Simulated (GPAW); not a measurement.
# Calculated records

Quasiparticle gap of CsPbF3 (Pm-3m) in GPAW. Symmetry: Pm-3m, No. 221, cubic system. The conventional cell has a = 4.775 Å, b = 4.775 Å, c = 4.775 Å, α = 90.00°, β = 90.00°, γ = 90.00°. Cs has 12 F at 3.38 Å nearest. Pb has 6 F at 2.39 Å nearest. Nearest to F lie 2 Pb at 2.39 Å and 4 Cs at 3.38 Å. Farther neighbours and most contacts between anions are not listed. The calculation used DFT, LDA, plane waves, PAW (and 1 further level or step) in GPAW 26.7.0, with cutoff 600 eV, GPAW PAW setups 1.2.1 data release, 2×2×2 k-mesh, nbands 376 in one of its runs. The LDA gap is 2.39 eV, direct and the G0W0 gap on the mesh is 3.96 eV. The GW settings are 2×2×2 mesh, 170 bands, screening to 78 eV, Godby-Needs plasmon pole and the known limits are not at the basis limit; no spin-orbit coupling; coarse k mesh. It took 3 runs, 87 s in all on 4 MPI ranks of Arm Neoverse V1, shared host (the runs of this entry). G0W0 moves the gap on the mesh from 2.39 eV to 3.96 eV (+1.57 eV), with Z of 0.80 and 0.85 at the edges. Only 2 of the mesh's irreducible points were corrected, so a valley elsewhere could overtake. The cell and positions come from the Crystallography Open Database and are kept as given unless a step says otherwise. Limits: no spin-orbit coupling. Bands and cutoff are finite, so the gap is not at the basis limit. The miss can reach some tenths of an eV and take either sign; the mesh is an error of its own. The 2×2×2 mesh is coarse for this cell, which bears on the long-range parts of exchange and screening.

```
Cs Pb F
1.0
     4.77480    0.00000    0.00000
     0.00000    4.77480    0.00000
     0.00000    0.00000    4.77480
Cs Pb F
1 1 3
Direct
  0.50000 0.50000 0.50000
  0.00000 0.00000 0.00000
  0.50000 0.00000 0.00000
  0.00000 0.50000 0.00000
  0.00000 0.00000 0.50000
```

[Paths, hosts, dates, memory and timing lines, banners, echoed tables and standing remarks are left out of the program output.]

[Logs are printed without paths, hosts, clocks, repeated set-up lines and the standing remarks that a program may print on its own settings, such as how far it seeks lower states.]

[Runs of the session that timed out or met a known fault of the program may be left out.]

[Hosts, paths, dates, database ids (printed as entryN), source tags and the programs' standing remarks are cut or masked in the printed files.]
